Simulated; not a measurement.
# LiBr: convergence and level of theory in optics

How far do the settings move the optical read-outs of LiBr?

Method: DFT, PBE, plane-wave PAW, default files, scalar-relativistic, independent-particle optical response without local fields.

Most raw output is cut from this account.

In doubt: masses and optical values from hybrid runs of this build are listed as unsure, which bears on optical spectra.

## 1. The starting structure

The structure is cubic, space group Fm-3m (No. 225). Conventional cell: a = 5.501 Å, b = 5.501 Å, c = 5.501 Å, α = 90.00°, β = 90.00°, γ = 90.00°. Br has 6 Li at 2.75 Å nearest. Nearest to Li lie 6 Br at 2.75 Å. Farther neighbours and most contacts between anions are not listed.

## 2. Spectrum

With the density converged, the vertical transitions are summed over the zone.

Input file input.yaml:

```yaml
crystal:
  lattice:
    - [0.0, 2.75065, 2.75065]
    - [2.75065, 0.0, 2.75065]
    - [2.75065, 2.75065, 0.0]
  atoms:
    - { symbol: Br, position: [0.5, 0.5, 0.5] }
    - { symbol: Li, position: [0.0, 0.0, 0.0] }
kpoints:
  mp_grid: { grid: [7, 7, 7] }
scf:
  occupations: { method: fixed }
hamiltonian:
  xc: pbe
  pseudopotentials: { kind: paw }
output:
  optics:
    e_range: [0, 20]
    de: 0.05
    sigma: 0.1
    nscf_kmesh: { grid: [8, 8, 8] }
    bands: { spectra_wanted_up_to: 20 }
```

Launch:

```
dft run input.yaml --threads 4 --pin off --max-ram 8192MiB --backend cpu --events-out ev --progress --plain --runs-dir out
```

Elapsed: 2.9 s, on 4 threads of Intel Xeon Platinum 8259CL at 2.50GHz (Skylake/Cascade Lake), shared host; peak memory 0.76 GiB; 9.2 s of CPU time.

This step gave:

```
electronic dielectric constant ε∞, mean over x, y and z (by symmetry where fewer were run) : 3.735
absorption onset, first axis (α over 10⁴ cm⁻¹, or the direct gap if that lies higher)      : 4.938 eV
main peak of Im epsilon, first axis                                                        : 7.569 eV
least direct gap on the mesh                                                               : 4.938 eV
bands summed                                                                               : 23
spectra valid up to                                                                        : 27.84 eV
program's estimate of the k-sum error in Im epsilon                                        : 0.14 %
electrons in the f-sum                                                                     : 8.360
```

The Im ε, any direction has structure finer than the step of the table below, so its rows give means over 0.5 eV, whole bins alone (the curve runs from 0 to 20 eV). Peaks (eV: height): 7.55: 10.8, 8.50: 8.54.

The Im ε, any direction by photon energy; means over each step:

photon energy (eV), Im ε, any direction and a bar:
```
      4.5        0.0 
      5.0        0.2 #
      5.5        0.8 ###
      6.0        3.2 ###########
      6.5        4.8 ################
      7.0        4.8 #################
      7.5        8.7 ##############################
      8.0        4.6 ################
      8.5        7.2 #########################
      9.0        7.8 ###########################
      9.5        6.4 ######################
     10.0        4.5 ###############
     10.5        4.4 ###############
     11.0        3.0 ##########
     11.5        2.1 #######
     12.0        1.8 ######
     12.5        1.0 ####
     13.0        0.8 ###
     13.5        0.7 ###
     14.0        0.7 ##
     14.5        0.7 ##
     15.0        0.7 ##
     15.5        0.7 ##
     16.0        0.7 ##
     16.5        0.6 ##
     17.0        0.6 ##
     17.5        0.6 ##
     18.0        0.6 ##
     18.5        0.7 ##
     19.0        0.6 ##
     19.5        0.6 ##
```

## 3. Base functional on a coarse mesh, 7×7×7

A hybrid is affordable only on a coarse mesh and without interpolation, so the base functional is run as a yardstick in that way too.

input.yaml, the sections that differ from step 2:

```yaml
kpoints:
  mp_grid: { grid: [5, 5, 5] }
scf:
  occupations: { method: fixed }
  n_extra_bands: 12
output:
  optics:
    e_range: [0, 12]
    de: 0.05
    sigma: 0.2
    nscf_kmesh: { grid: [7, 7, 7] }
    kdotp_interpolation: "off"
    bands: scf
# crystal, hamiltonian: as in step 2
```

The job ended after 1.2 s (4 threads; peak memory 0.5 GiB).

This step gave:

```
electronic dielectric constant ε∞, mean over x, y and z (by symmetry where fewer were run) : 3.716
least direct gap on the mesh                                                               : 4.937 eV
bands summed                                                                               : 17
spectra valid up to                                                                        : 21.73 eV
electrons in the f-sum                                                                     : 7.868
```

The sum runs over mesh points 0.28 Å⁻¹ apart with no interpolation, so peaks are partly noise of the mesh and static values carry its error.

The runs together. Table of Im ε by photon energy; read off at these points:

| photon energy (eV) | base run | base functional on a coarse mesh, 7×7×7 |
| --- | --- | --- |
| 4.0 | 0 | 0 |
| 4.5 | 0 | 0.00332 |
| 5.0 | 0.214 | 0.356 |
| 5.5 | 0.766 | 1.16 |
| 6.0 | 3.21 | 3.50 |
| 6.5 | 4.77 | 2.69 |
| 7.0 | 4.73 | 5.76 |
| 7.5 | 10.1 | 7.21 |
| 8.0 | 3.95 | 6.66 |
| 8.5 | 8.54 | 8.65 |
| 9.0 | 7.46 | 8.25 |
| 9.5 | 6.24 | 7.91 |
| 10.0 | 4.25 | 2.40 |
| 10.5 | 4.54 | 5.29 |
| 11.0 | 2.98 | 2.45 |
| 11.5 | 2.05 | 2.18 |
| 12.0 | 1.99 | 1.97 |
| 12.5 | 1.01 | - |
| 13.0 | 0.777 | - |
| 13.5 | 0.733 | - |
| 14.0 | 0.742 | - |
| 14.5 | 0.641 | - |
| 15.0 | 0.678 | - |
| 15.5 | 0.684 | - |
| 16.0 | 0.643 | - |
| 16.5 | 0.643 | - |
| 17.0 | 0.626 | - |
| 17.5 | 0.599 | - |
| 18.0 | 0.600 | - |
| 18.5 | 0.632 | - |
| 19.0 | 0.607 | - |
| 19.5 | 0.560 | - |
| 20.0 | 0.371 | - |

ε∞ goes from 3.73 to 3.72 and the least direct gap stays at 4.94 eV, in 41 % of the base run's time. The lines are 0.2 eV wide here and 0.1 eV there, which moves peaks by itself. This run lacks the estimate for the higher bands; the summed bands alone gave 3.72 in the other.

## 4. Hybrid HSE06

A hybrid functional mixes in exact exchange, which opens the gap towards quasiparticle values at a higher cost.

This step: DFT, HSE06, plane-wave PAW, default files, scalar-relativistic, independent-particle optical response without local fields.

Edit input.yaml of step 3 so:

```diff
@@ -14,3 +14,3 @@
 hamiltonian:
-  xc: pbe
+  xc: hse06
   pseudopotentials: { kind: paw }
@@ -22,3 +22,2 @@
     nscf_kmesh: { grid: [7, 7, 7] }
-    kdotp_interpolation: "off"
     bands: scf
```

Elapsed: 99 s, on 4 threads; peak memory 0.95 GiB; 6.2 min of CPU time.

Read-outs, printed or worked out from the files:

| Item | Value |
| --- | --- |
| electronic dielectric constant ε∞, mean over x, y and z (by symmetry where fewer were run) | 3.234 |
| least direct gap on the mesh | 6.157 eV |
| spectra valid up to | 13.38 eV |
| electrons in the f-sum | 8.718 |

The sum runs over mesh points 0.28 Å⁻¹ apart with no interpolation, so peaks are partly noise of the mesh and static values carry its error.

The Im ε has structure finer than the step of the table below, so its rows give means over 0.25 eV, whole bins alone (the curve runs from 0 to 12 eV). Peaks (eV: height): yardstick 6.150: 3.84, 6.750: 6.77, 7.450: 7.47, 8.000: 6.66, 8.500: 8.65, 10.500: 5.29, 11.800: 2.93; hybrid HSE06 8.000: 6.01, 8.700: 6.93, 9.350: 6.41, 9.850: 8.41, 10.300: 8.11, 10.850: 7.71.

The runs together. Im ε against photon energy; means over each step:

| photon energy (eV) | yardstick | hybrid HSE06 |
| --- | --- | --- |
| 4.25 | 2.9e-5 | 0 |
| 4.50 | 0.00873 | 0 |
| 4.75 | 0.178 | 0 |
| 5.00 | 0.317 | 0 |
| 5.25 | 0.149 | 0 |
| 5.50 | 1.16 | 5.4e-5 |
| 5.75 | 2.27 | 0.0117 |
| 6.00 | 3.41 | 0.175 |
| 6.25 | 3.38 | 0.236 |
| 6.50 | 3.17 | 0.126 |
| 6.75 | 6.23 | 1.07 |
| 7.00 | 5.96 | 2.11 |
| 7.25 | 7.01 | 2.81 |
| 7.50 | 6.93 | 2.80 |
| 7.75 | 5.09 | 2.88 |
| 8.00 | 6.21 | 5.51 |
| 8.25 | 5.54 | 5.06 |
| 8.50 | 8.19 | 6.36 |
| 8.75 | 7.67 | 6.51 |
| 9.00 | 8.12 | 4.39 |
| 9.25 | 7.39 | 5.65 |
| 9.50 | 7.69 | 5.12 |
| 9.75 | 5.07 | 7.16 |
| 10.00 | 2.58 | 7.40 |
| 10.25 | 3.55 | 7.72 |
| 10.50 | 5.05 | 6.80 |
| 10.75 | 4.30 | 6.98 |
| 11.00 | 2.57 | 6.23 |
| 11.25 | 2.05 | 2.61 |
| 11.50 | 2.24 | 2.87 |
| 11.75 | 2.76 | 4.02 |

Against “base functional on a coarse mesh, 7×7×7”: ε∞ goes from 3.72 to 3.23 and the least direct gap goes from 4.94 to 6.16 eV, at 84 times that run's time.

## 5. Functional LDA

Another local or semilocal functional on the same cell shows how much of the result is the choice of functional.

This step: DFT, LDA, plane-wave PAW, default files, scalar-relativistic, independent-particle optical response without local fields.

Input file input.yaml:

```yaml
crystal:
  lattice:
    - [0.0, 2.75065, 2.75065]
    - [2.75065, 0.0, 2.75065]
    - [2.75065, 2.75065, 0.0]
  atoms:
    - { symbol: Br, position: [0.5, 0.5, 0.5] }
    - { symbol: Li, position: [0.0, 0.0, 0.0] }
kpoints:
  mp_grid: { grid: [7, 7, 7] }
scf:
  occupations: { method: fixed }
hamiltonian:
  xc: lda
  pseudopotentials: { kind: paw }
output:
  optics:
    e_range: [0, 20]
    de: 0.05
    sigma: 0.1
    nscf_kmesh: { grid: [8, 8, 8] }
    bands: { spectra_wanted_up_to: 20 }
```

Run time: 2.8 s. Hardware: 4 threads; peak memory 0.76 GiB; 9 s of CPU time.

Numbers from this step:

```
electronic dielectric constant ε∞, mean over x, y and z (by symmetry where fewer were run) : 3.885
absorption onset, first axis (α over 10⁴ cm⁻¹, or the direct gap if that lies higher)      : 4.643 eV
main peak of Im epsilon, first axis                                                        : 7.409 eV
least direct gap on the mesh                                                               : 4.643 eV
bands summed                                                                               : 23
spectra valid up to                                                                        : 27.68 eV
electrons in the f-sum                                                                     : 8.356
```

The Im ε has structure finer than the step of the table below, so its rows give means over 0.5 eV, whole bins alone (the curve runs from 0 to 20 eV). Peaks (eV: height): base run 7.55: 10.8, 8.50: 8.54; functional LDA 7.40: 10.7, 8.35: 8.68.

The runs together. Table of Im ε by photon energy; means over each step:

| photon energy (eV) | base run | functional LDA |
| --- | --- | --- |
| 4.0 | 0 | 0 |
| 4.5 | 2.8e-5 | 0.0561 |
| 5.0 | 0.229 | 0.604 |
| 5.5 | 0.772 | 1.59 |
| 6.0 | 3.17 | 5.02 |
| 6.5 | 4.80 | 4.82 |
| 7.0 | 4.83 | 5.65 |
| 7.5 | 8.74 | 8.75 |
| 8.0 | 4.64 | 4.10 |
| 8.5 | 7.16 | 8.26 |
| 9.0 | 7.76 | 7.46 |
| 9.5 | 6.42 | 5.59 |
| 10.0 | 4.49 | 4.45 |
| 10.5 | 4.38 | 3.93 |
| 11.0 | 2.97 | 2.65 |
| 11.5 | 2.10 | 1.96 |
| 12.0 | 1.77 | 1.47 |
| 12.5 | 1.02 | 0.912 |
| 13.0 | 0.789 | 0.745 |
| 13.5 | 0.731 | 0.722 |
| 14.0 | 0.720 | 0.681 |
| 14.5 | 0.652 | 0.650 |
| 15.0 | 0.673 | 0.652 |
| 15.5 | 0.680 | 0.658 |
| 16.0 | 0.653 | 0.625 |
| 16.5 | 0.646 | 0.622 |
| 17.0 | 0.624 | 0.608 |
| 17.5 | 0.598 | 0.594 |
| 18.0 | 0.604 | 0.585 |
| 18.5 | 0.653 | 0.614 |
| 19.0 | 0.643 | 0.644 |
| 19.5 | 0.559 | 0.528 |

ε∞ goes from 3.73 to 3.89, the least direct gap goes from 4.94 to 4.64 eV, the onset goes from 4.94 to 4.64 eV and the main peak goes from 7.57 to 7.41 eV, at about the same cost.

## 6. Spin-orbit coupling

Does spin-orbit coupling matter here? It needs spinor wave functions, so it costs several times more.

This step: DFT, PBE, plane-wave PAW, default files, with spin-orbit coupling, independent-particle optical response without local fields.

Edit input.yaml of step 5 so:

```diff
@@ -13,4 +13,7 @@
 hamiltonian:
-  xc: lda
-  pseudopotentials: { kind: paw }
+  xc: pbe
+  pseudopotentials: { kind: paw_fr }
+magnetization:
+  noncollinear: true
+  spin_orbit: true
 output:
```

It took 11 s on 4 threads; peak memory 0.98 GiB.

This step gave:

```
electronic dielectric constant ε∞, mean over x, y and z (by symmetry where fewer were run) : 3.738
absorption onset, first axis (α over 10⁴ cm⁻¹, or the direct gap if that lies higher)      : 4.784 eV
main peak of Im epsilon, first axis                                                        : 7.543 eV
least direct gap on the mesh                                                               : 4.761 eV
bands summed                                                                               : 46
spectra valid up to                                                                        : 27.70 eV
program's estimate of the k-sum error in Im epsilon                                        : 0.12 %
electrons in the f-sum                                                                     : 8.360
```

The Im ε has structure finer than the step of the table below, so its rows give means over 1 eV, whole bins alone (the curve runs from 0 to 20 eV). Peaks (eV: height): base run 7.5: 10.8, 8.5: 8.54; spin-orbit coupling 7.5: 10.7, 9.2: 7.88.

The runs together. Im ε against photon energy; means over each step:

| photon energy (eV) | base run | spin-orbit coupling |
| --- | --- | --- |
| 4 | 0 | 0 |
| 5 | 0.278 | 0.312 |
| 6 | 3.03 | 3.04 |
| 7 | 5.43 | 5.61 |
| 8 | 6.36 | 6.35 |
| 9 | 7.70 | 7.51 |
| 10 | 4.88 | 4.82 |
| 11 | 3.07 | 3.10 |
| 12 | 1.64 | 1.64 |
| 13 | 0.817 | 0.845 |
| 14 | 0.704 | 0.700 |
| 15 | 0.667 | 0.664 |
| 16 | 0.662 | 0.661 |
| 17 | 0.623 | 0.623 |
| 18 | 0.608 | 0.608 |
| 19 | 0.642 | 0.637 |

ε∞ hardly moves (3.735 to 3.738), the least direct gap goes from 4.94 to 4.76 eV, the onset goes from 4.94 to 4.78 eV and the main peak goes from 7.57 to 7.54 eV, at 3.8 times the base run's time.

## 7. Runs side by side

Times are for 4 threads of Intel Xeon Platinum 8259CL at 2.50GHz (Skylake/Cascade Lake), shared host. Results by setting:

| no. | run | electronic dielectric constant ε∞, mean over x, y and z (by symmetry where fewer were run) | least direct gap on the mesh (eV) | time | memory (GiB) |
| --- | --- | --- | --- | --- | --- |
| 1 | spectrum | 3.735 | 4.938 | 2.9 s | 0.76 |
| 2 | base functional on a coarse mesh, 7×7×7 (k not converged) | 3.716 | 4.937 | 1.2 s | 0.50 |
| 3 | hybrid HSE06 (k not converged) | 3.234 | 6.157 | 99 s | 0.95 |
| 4 | functional LDA | 3.885 | 4.643 | 2.8 s | 0.76 |
| 5 | spin-orbit coupling | 3.738 | 4.761 | 11 s | 0.98 |

## 8. Summary of results

| Property | Result |
| --- | --- |
| electronic dielectric constant ε∞, mean over x, y and z (by symmetry where fewer were run) (independent particles) | 3.73 |
| absorption onset, first axis (α over 10⁴ cm⁻¹, or the direct gap if that lies higher) | 4.94 eV |
| main peak of Im epsilon, first axis | 7.57 eV |

ε∞ moves most in “hybrid HSE06, against base functional on a coarse mesh, 7×7×7” (-13 %) and “functional LDA” (+4 %). It changes by under 1 % in “spin-orbit coupling”. Absorption passes 10⁴ cm⁻¹ from the direct gap on, 4.94 eV, in the ultraviolet, so the visible is passed. Across the runs of step 7 the electronic dielectric constant ε∞, mean over x, y and z (by symmetry where fewer were run) runs from 3.23 (hybrid HSE06 (k not converged)) to 3.89 (functional LDA), while the wall time spans a factor of 84. Excitons and phonon-assisted transitions are missing, and so are local fields; PBE gaps are as a rule too small, which pulls the onset down and ε∞ up. In the base run ε includes the program's bounded estimate of what the bands above those summed add.

[Logs are printed without paths, hosts, clocks, repeated set-up lines and the standing remarks that a program may print on its own settings, such as how far it seeks lower states.]

[Hosts, paths, dates, database ids (printed as entryN), source tags and the programs' standing remarks are cut or masked in the printed files.]
